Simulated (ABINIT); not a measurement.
## Te2W (P6_3/mmc): G0W0 in ABINIT against the bands in the screening

How does the gap of Te2W (P6_3/mmc) converge in the bands in the screening?

Main program and level: ABINIT 10.8.3; PBEsol and many-body steps on it, plane waves.

**1. The structure**

It takes space group P6_3/mmc (No. 194, hexagonal). The conventional cell has a = 3.562 Å, b = 3.562 Å, c = 14.847 Å, α = 90.00°, β = 90.00°, γ = 120.00°. Nearest to Te lie 3 W at 2.73 Å. W has 6 Te at 2.73 Å nearest. Farther neighbours and most contacts between anions are not listed.

The cell and positions are those that the Materials Project relaxed with its own functionals (PBE, PBE+U or r2SCAN), kept fixed. Spin-orbit coupling is left out unless a step names it.

**2. Screening, 3×3×1 mesh, 54 bands, screening to 106.1 eV**

This step: ABINIT 10.8.3; RPA screening on PBEsol, plane waves, norm-conserving pseudopotentials.

The RPA dielectric matrix is built and inverted for each q.

Contents of run.abi:

```
acell 3*1.0 Angstrom
rprim 
  3.561546647824 -0.000000000006 0.000000000000
  -1.780773323907 3.084389873782 0.000000000000
  0.000000000000 0.000000000000 14.847225700000
ntypat 2
znucl 52 74
natom 6
typat 1 1 1 1 2 2
xred 
  0.333333333333 0.666666666667 0.870815100000
  0.666666666667 0.333333333333 0.129184900000
  0.666666666667 0.333333333333 0.370815100000
  0.333333333333 0.666666666667 0.629184900000
  0.333333333333 0.666666666667 0.250000000000
  0.666666666667 0.333333333333 0.750000000000
pp_dirpath "pseudos"
pseudos "Te.upf, W.upf"
ecut 34
ngkpt 3 3 1
nshiftk 1
shiftk 0 0 0
kptopt 1
chksymbreak 0
istwfk *1
occopt 1
irdwfk 1
optdriver 3
nband 54
ecuteps 3.9
inclvkb 2
awtr 1
symchi 1
indata_prefix "in"
outdata_prefix "out"
tmpdata_prefix "tmp"
```

On the command line:

```
> OMP_NUM_THREADS=1 mpirun -n 4 abinit run.abi > log
```

The log of the run:

```text
.Version 10.8.3 of ABINIT. v10.8.2 released Aug 2026.

 Symmetries : space group P6_3/m m c (#194); Bravais hP (primitive hexag.)
[... echo of the input left out ...]
== DATASET  1 ==================================================================
-   mpi_nproc: 4, omp_nthreads: 1 (-1 if OMP is not activated)

--- !DatasetInfo
iteration_state: {dtset: 1, }
dimensions: {natom: 6, nkpt: 3, mband: 54, nsppol: 1, nspinor: 1, nspden: 1, mpw: 10443, }
cutoff_energies: {ecut:  34.0, pawecutdg:  -1.0, }
electrons: {nelect:   9.20000000E+01, charge:   0.00000000E+00, occopt:   1.00000000E+00, tsmear:   1.00000000E-02, }

 SCREENING: Calculation of the susceptibility and dielectric matrices

 Based on a program developped by R.W. Godby, V. Olevano, G. Onida, and L. Reining.
 Incorporated in ABINIT by V. Olevano, G.-M. Rignanese, and M. Torrent.
.Using double precision arithmetic ; gwpc =  8

[... cell and pseudopotentials left out ...]
--------------------------------------------------------------------------------

 ==== K-mesh for the wavefunctions ====
 Number of points in the irreducible wedge :     3
[... list of points left out ...]
 Together with 24 symmetry operations and time-reversal symmetry
 yields     9 points in the full Brillouin Zone.

 ==== Q-mesh for the screening function ====
 Number of points in the irreducible wedge :     3
[... list of points left out ...]
 Together with 24 symmetry operations and time-reversal symmetry
 yields     9 points in the full Brillouin Zone.

 setmesh: FFT mesh size selected  =    24x   24x  100
          total number of points  =        57600

 vcoul_init : cutoff-mode = AUXILIARY_FUNCTION
 q-points for optical limit:   1
     1)      0.000010    0.000020    0.000030

- screening: taking advantage of time-reversal symmetry
- Maximum band index for partially occupied states nbvw = 46
- Remaining bands to be divided among processors   nbcw = 8
- Number of bands treated by each node ~2

 Number of electrons calculated from density =   92.0000; Expected =   92.0000
 average of density, n =  0.083587
 r_s =    1.4188
 omega_plasma =   27.8885 [eV]

 calculating chi0 at frequencies [eV] :
  1    0.000000E+00    0.000000E+00
  2    0.000000E+00    2.788846E+01

--------------------------------------------------------------------------------
  q-point number  1        q = ( 0.000000, 0.000000, 0.000000) [r.l.u.]
--------------------------------------------------------------------------------
[... chi0 elements left out ...]
 For q-point:  0.000010 0.000020 0.000030
  dielectric constant =  24.6933
  dielectric constant without local fields =  29.5862

  Average fulfillment of the sum rule on Im[epsilon] for q-point    1 :     18.47  [%]
[... wings left out ...]
  q-point number  2        q = ( 0.333333, 0.000000, 0.000000) [r.l.u.]
--------------------------------------------------------------------------------
[... chi0 elements left out ...]
  Average fulfillment of the sum rule on Im[epsilon] for q-point    2 :     13.48  [%]

 [... 1 further q-points ...]
```

Elapsed: 12 s, on 4 MPI ranks of Arm Neoverse V1, shared host; peak memory 1.4 GiB; 46 s of CPU time.

This step gave:

| Item | Value |
| --- | --- |
| ε∞ with local fields, on this mesh, along the program's q direction | 24.69 |
| the same without local fields | 29.59 |
| plasma frequency | 27.89 eV |
| plane waves in the screening matrix | 367 |

Local fields lower ε∞ by 17 %. On a Γ-centred mesh this coarse the value itself is usually too large, while a short band sum pulls it down.

**3. 54 bands**

This step: G0W0 on PBEsol, plane waves, norm-conserving pseudopotentials.

run.abi: that of step 2 with these lines changed.

```diff
@@ -27,8 +27,17 @@
 irdwfk 1
-optdriver 3
-nband 54
+optdriver 4
+nband 139
+gwcalctyp 0
+ecutsigx 34
+symsigma 1
+nkptgw 2
+kptgw 
+  0.3333333333 0.3333333333 0.0000000000
+  0.0000000000 0.0000000000 0.0000000000
+bdgw 
+  45 48
+  45 48
 ecuteps 3.9
-inclvkb 2
-awtr 1
-symchi 1
+irdscr 1
+ppmodel 1
 indata_prefix "in"
```

The log of the run:

```text
.Version 10.8.3 of ABINIT. v10.8.2 released Aug 2026.

 Symmetries : space group P6_3/m m c (#194); Bravais hP (primitive hexag.)
[... echo of the input left out ...]
== DATASET  1 ==================================================================
-   mpi_nproc: 4, omp_nthreads: 1 (-1 if OMP is not activated)

--- !DatasetInfo
iteration_state: {dtset: 1, }
dimensions: {natom: 6, nkpt: 3, mband: 139, nsppol: 1, nspinor: 1, nspden: 1, mpw: 10443, }
cutoff_energies: {ecut:  34.0, pawecutdg:  -1.0, }
electrons: {nelect:   9.20000000E+01, charge:   0.00000000E+00, occopt:   1.00000000E+00, tsmear:   1.00000000E-02, }

 SIGMA: Calculation of the GW corrections

 Based on a program developped by R.W. Godby, V. Olevano, G. Onida, and L. Reining.
 Incorporated in ABINIT by V. Olevano, G.-M. Rignanese, and M. Torrent.
.Using double precision arithmetic ; gwpc =  8

[... cell and pseudopotentials left out ...]
--------------------------------------------------------------------------------

 ==== K-mesh for the wavefunctions ====
 Number of points in the irreducible wedge :     3
[... list of points left out ...]
 Together with 24 symmetry operations and time-reversal symmetry
 yields     9 points in the full Brillouin Zone.

 ==== Q-mesh for screening function ====
 Number of points in the irreducible wedge :     3
[... list of points left out ...]
 Together with 24 symmetry operations and time-reversal symmetry
 yields     9 points in the full Brillouin Zone.

 vcoul_init : cutoff-mode = AUXILIARY_FUNCTION
 q-points for optical limit:   1
     1)      0.000010    0.000020    0.000030
 setmesh: FFT mesh size selected  =    32x   32x  150
          total number of points  =       153600

 Number of electrons calculated from density =   92.0000; Expected =   92.0000
 average of density, n =  0.083587
 r_s =    1.4188
 omega_plasma =   27.8885 [eV]

 === KS Band Gaps ===
  >>>> For spin  1
   Minimum direct gap =   0.9397 [eV], located at k-point      :   0.3333  0.3333  0.0000
   Fundamental gap    =   0.9397 [eV], Top of valence bands at :   0.3333  0.3333  0.0000
                                       Bottom of conduction at :   0.3333  0.3333  0.0000
 SIGMA fundamental parameters:
 PLASMON POLE MODEL  1
 number of plane-waves for SigmaX                10399
 number of plane-waves for SigmaC and W            367
 number of plane-waves for wavefunctions         10399
 number of bands                                   139
 number of independent spin polarizations            1
 number of spinorial components                      1
 number of k-points in IBZ                           3
 number of q-points in IBZ                           3
 number of symmetry operations                      24
 number of k-points in BZ                            9
 number of q-points in BZ                            9
 number of frequencies for dSigma/dE                 9
 frequency step for dSigma/dE [eV]                0.25
 number of omega for Sigma on real axis              0
 max omega for Sigma on real axis  [eV]           0.00
 zcut for avoiding poles [eV]                     0.10

 EPSILON^-1 parameters (SCR file):
 dimension of the eps^-1 matrix on file            367
 dimension of the eps^-1 matrix used               367
 number of plane-waves for wavefunctions         10399
 number of bands                                    54
 number of q-points in IBZ                           3
 number of frequencies                               2
 number of real frequencies                          1
 number of imag frequencies                          1

 matrix elements of self-energy operator (all in [eV])

 Perturbative Calculation

--- !SelfEnergy_ee
iteration_state: {dtset: 1, }
kpoint     : [   0.333,    0.333,    0.000, ]
spin       : 1
KS_gap     :    0.940
QP_gap     :    1.611
Delta_QP_KS:    0.672
data: !SigmaeeData |
     Band     E0 <VxcDFT>   SigX SigC(E0)      Z dSigC/dE  Sig(E)    E-E0       E
       45   7.168 -14.377 -15.386   1.817   0.724  -0.381 -13.792   0.585   7.753
       46   7.323 -14.879 -15.848   1.787   0.723  -0.383 -14.287   0.591   7.914
       47   8.263 -15.555 -10.612  -3.165   0.710  -0.408 -14.292   1.263   9.525
       48   8.263 -15.555 -10.612  -3.165   0.710  -0.408 -14.292   1.263   9.525

--- !SelfEnergy_ee
iteration_state: {dtset: 1, }
kpoint     : [   0.000,    0.000,    0.000, ]
spin       : 1
KS_gap     :    3.023
QP_gap     :    3.038
Delta_QP_KS:    0.015
data: !SigmaeeData |
     Band     E0 <VxcDFT>   SigX SigC(E0)      Z dSigC/dE  Sig(E)    E-E0       E
       45   6.478 -13.801 -14.633   1.684   0.721  -0.387 -13.186   0.615   7.092
       46   7.254 -15.013 -15.556   1.407   0.728  -0.374 -14.384   0.629   7.882
       47  10.277 -13.982 -10.386  -2.746   0.758  -0.320 -13.338   0.644  10.921
       48  10.277 -13.982 -10.386  -2.746   0.758  -0.320 -13.338   0.644  10.921

== END DATASET(S) ==============================================================
================================================================================

 -outvars: echo values of variables after computation  --------
           etotal      0.0000000000E+00
            nband         139
             nkpt           3
          spgroup         194
 [... the other variables as echoed above ...]

 Calculation completed.
```

Run time: 14 s. Hardware: 4 MPI ranks; peak memory 1.1 GiB.

Numbers from this step:

| Property | Result |
| --- | --- |
| G0W0 gap on the points computed | 1.611 eV |
| starting gap on the mesh | 0.9396 eV |
| k of the valence top | 0.3333, 0.3333, 0 |
| k of the conduction bottom | 0.3333, 0.3333, 0 |
| Z at the valence top | 0.723 |
| Z at the conduction bottom | 0.71 |
| least direct G0W0 gap on the computed points | 1.611 eV |

**4. Screening, 3×3×1 mesh, 67 bands, screening to 106.1 eV**

This step: RPA screening on PBEsol, plane waves, norm-conserving pseudopotentials.

run.abi: that of step 3 with these lines changed.

```diff
@@ -27,17 +27,8 @@
 irdwfk 1
-optdriver 4
-nband 139
-gwcalctyp 0
-ecutsigx 34
-symsigma 1
-nkptgw 2
-kptgw 
-  0.3333333333 0.3333333333 0.0000000000
-  0.0000000000 0.0000000000 0.0000000000
-bdgw 
-  45 48
-  45 48
+optdriver 3
+nband 67
 ecuteps 3.9
-irdscr 1
-ppmodel 1
+inclvkb 2
+awtr 1
+symchi 1
 indata_prefix "in"
```

The log of the run:

```text
.Version 10.8.3 of ABINIT. v10.8.2 released Aug 2026.

 Symmetries : space group P6_3/m m c (#194); Bravais hP (primitive hexag.)
[... echo of the input left out ...]
== DATASET  1 ==================================================================
-   mpi_nproc: 4, omp_nthreads: 1 (-1 if OMP is not activated)

--- !DatasetInfo
iteration_state: {dtset: 1, }
dimensions: {natom: 6, nkpt: 3, mband: 67, nsppol: 1, nspinor: 1, nspden: 1, mpw: 10443, }
cutoff_energies: {ecut:  34.0, pawecutdg:  -1.0, }
electrons: {nelect:   9.20000000E+01, charge:   0.00000000E+00, occopt:   1.00000000E+00, tsmear:   1.00000000E-02, }

 SCREENING: Calculation of the susceptibility and dielectric matrices

 Based on a program developped by R.W. Godby, V. Olevano, G. Onida, and L. Reining.
 Incorporated in ABINIT by V. Olevano, G.-M. Rignanese, and M. Torrent.
.Using double precision arithmetic ; gwpc =  8

[... cell and pseudopotentials left out ...]
--------------------------------------------------------------------------------

 ==== K-mesh for the wavefunctions ====
 Number of points in the irreducible wedge :     3
[... list of points left out ...]
 Together with 24 symmetry operations and time-reversal symmetry
 yields     9 points in the full Brillouin Zone.

 ==== Q-mesh for the screening function ====
 Number of points in the irreducible wedge :     3
[... list of points left out ...]
 Together with 24 symmetry operations and time-reversal symmetry
 yields     9 points in the full Brillouin Zone.

 setmesh: FFT mesh size selected  =    24x   24x  100
          total number of points  =        57600

 vcoul_init : cutoff-mode = AUXILIARY_FUNCTION
 q-points for optical limit:   1
     1)      0.000010    0.000020    0.000030

- screening: taking advantage of time-reversal symmetry
- Maximum band index for partially occupied states nbvw = 46
- Remaining bands to be divided among processors   nbcw = 21
- Number of bands treated by each node ~5

 Number of electrons calculated from density =   92.0000; Expected =   92.0000
 average of density, n =  0.083587
 r_s =    1.4188
 omega_plasma =   27.8885 [eV]

 calculating chi0 at frequencies [eV] :
  1    0.000000E+00    0.000000E+00
  2    0.000000E+00    2.788846E+01

--------------------------------------------------------------------------------
  q-point number  1        q = ( 0.000000, 0.000000, 0.000000) [r.l.u.]
--------------------------------------------------------------------------------
[... chi0 elements left out ...]
 For q-point:  0.000010 0.000020 0.000030
  dielectric constant =  27.0922
  dielectric constant without local fields =  31.7652

  Average fulfillment of the sum rule on Im[epsilon] for q-point    1 :     35.74  [%]
[... wings left out ...]
  q-point number  2        q = ( 0.333333, 0.000000, 0.000000) [r.l.u.]
--------------------------------------------------------------------------------
[... chi0 elements left out ...]
  Average fulfillment of the sum rule on Im[epsilon] for q-point    2 :     25.54  [%]

 [... 1 further q-points ...]
```

Elapsed: 21 s, on 4 MPI ranks; peak memory 1.5 GiB; 84 s of CPU time.

Numbers from this step:

```
ε∞ with local fields, on this mesh, along the program's q direction : 27.09
the same without local fields                                       : 31.77
plasma frequency                                                    : 27.89 eV
plane waves in the screening matrix                                 : 367
```

**5. 67 bands**

The self-energy is evaluated for the states that the input lists, and the levels follow from it, in one-shot runs by the linearised quasiparticle equation.

This step: G0W0 on PBEsol, plane waves, norm-conserving pseudopotentials.

run.abi: that of step 4 with these lines changed.

```diff
@@ -27,8 +27,17 @@
 irdwfk 1
-optdriver 3
-nband 67
+optdriver 4
+nband 139
+gwcalctyp 0
+ecutsigx 34
+symsigma 1
+nkptgw 2
+kptgw 
+  0.3333333333 0.3333333333 0.0000000000
+  0.0000000000 0.0000000000 0.0000000000
+bdgw 
+  45 48
+  45 48
 ecuteps 3.9
-inclvkb 2
-awtr 1
-symchi 1
+irdscr 1
+ppmodel 1
 indata_prefix "in"
```

The log of the run:

```text
.Version 10.8.3 of ABINIT. v10.8.2 released Aug 2026.

 Symmetries : space group P6_3/m m c (#194); Bravais hP (primitive hexag.)
[... echo of the input left out ...]
== DATASET  1 ==================================================================
-   mpi_nproc: 4, omp_nthreads: 1 (-1 if OMP is not activated)

--- !DatasetInfo
iteration_state: {dtset: 1, }
dimensions: {natom: 6, nkpt: 3, mband: 139, nsppol: 1, nspinor: 1, nspden: 1, mpw: 10443, }
cutoff_energies: {ecut:  34.0, pawecutdg:  -1.0, }
electrons: {nelect:   9.20000000E+01, charge:   0.00000000E+00, occopt:   1.00000000E+00, tsmear:   1.00000000E-02, }

 SIGMA: Calculation of the GW corrections

 Based on a program developped by R.W. Godby, V. Olevano, G. Onida, and L. Reining.
 Incorporated in ABINIT by V. Olevano, G.-M. Rignanese, and M. Torrent.
.Using double precision arithmetic ; gwpc =  8

[... cell and pseudopotentials left out ...]
--------------------------------------------------------------------------------

 ==== K-mesh for the wavefunctions ====
 Number of points in the irreducible wedge :     3
[... list of points left out ...]
 Together with 24 symmetry operations and time-reversal symmetry
 yields     9 points in the full Brillouin Zone.

 ==== Q-mesh for screening function ====
 Number of points in the irreducible wedge :     3
[... list of points left out ...]
 Together with 24 symmetry operations and time-reversal symmetry
 yields     9 points in the full Brillouin Zone.

 vcoul_init : cutoff-mode = AUXILIARY_FUNCTION
 q-points for optical limit:   1
     1)      0.000010    0.000020    0.000030
 setmesh: FFT mesh size selected  =    32x   32x  150
          total number of points  =       153600

 Number of electrons calculated from density =   92.0000; Expected =   92.0000
[...]
number of omega for Sigma on real axis              0
 max omega for Sigma on real axis  [eV]           0.00
 zcut for avoiding poles [eV]                     0.10

 EPSILON^-1 parameters (SCR file):
 dimension of the eps^-1 matrix on file            367
 dimension of the eps^-1 matrix used               367
 number of plane-waves for wavefunctions         10399
 number of bands                                    67
 number of q-points in IBZ                           3
 number of frequencies                               2
 number of real frequencies                          1
 number of imag frequencies                          1

 matrix elements of self-energy operator (all in [eV])

 Perturbative Calculation

--- !SelfEnergy_ee
iteration_state: {dtset: 1, }
kpoint     : [   0.333,    0.333,    0.000, ]
spin       : 1
KS_gap     :    0.940
QP_gap     :    1.545
Delta_QP_KS:    0.606
data: !SigmaeeData |
     Band     E0 <VxcDFT>   SigX SigC(E0)      Z dSigC/dE  Sig(E)    E-E0       E
       45   7.168 -14.377 -15.386   1.688   0.755  -0.324 -13.864   0.513   7.681
       46   7.323 -14.879 -15.848   1.676   0.754  -0.326 -14.346   0.533   7.856
       47   8.263 -15.555 -10.612  -3.414   0.745  -0.342 -14.416   1.139   9.401
[...]
--- !SelfEnergy_ee
iteration_state: {dtset: 1, }
kpoint     : [   0.000,    0.000,    0.000, ]
spin       : 1
KS_gap     :    3.023
QP_gap     :    2.939
Delta_QP_KS:   -0.085
data: !SigmaeeData |
     Band     E0 <VxcDFT>   SigX SigC(E0)      Z dSigC/dE  Sig(E)    E-E0       E
[...]
47  10.277 -13.982 -10.386  -2.958   0.781  -0.280 -13.484   0.498  10.775
       48  10.277 -13.982 -10.386  -2.958   0.781  -0.280 -13.484   0.498  10.775

== END DATASET(S) ==============================================================
================================================================================

 -outvars: echo values of variables after computation  --------
           etotal      0.0000000000E+00
            nband         139
             nkpt           3
          spgroup         194
 [... the other variables as echoed above ...]

 Calculation completed.
```

The job ended after 14 s (4 MPI ranks; peak memory 1.1 GiB).

This step gave:

```yaml
g0w0_gap_on_the_points_computed: 1.545 eV
starting_gap_on_the_mesh: 0.9396 eV
k_of_the_valence_top: 0.3333, 0.3333, 0
k_of_the_conduction_bottom: 0.3333, 0.3333, 0
z_at_the_valence_top: 0.754
z_at_the_conduction_bottom: 0.745
least_direct_g0w0_gap_on_the_computed_points: 1.545 eV
```

The gap on the mesh goes from 0.94 eV to 1.54 eV, a correction of +0.61 eV.

[end of part 1 of 2]

[Paths, hosts, dates, memory and timing lines, banners, echoed tables and standing remarks are left out of the program output.]

[Logs are printed without paths, hosts, clocks, repeated set-up lines and the standing remarks that a program may print on its own settings, such as how far it seeks lower states.]

[Runs of the session that timed out or met a known fault of the program may be left out.]

[Hosts, paths, dates, database ids (printed as entryN), source tags and the programs' standing remarks are cut or masked in the printed files.]

[G0W0 gaps are taken among the corrected bands and points alone; a level outside them can change the order at an edge.]

[Where the unnamed code stands beside ABINIT at settings called matched, ABINIT's density can come from a denser mesh and the files from another edition; pairs whose starting gaps differed by over 0.03 eV were left out, so agreement reads better than it is.]
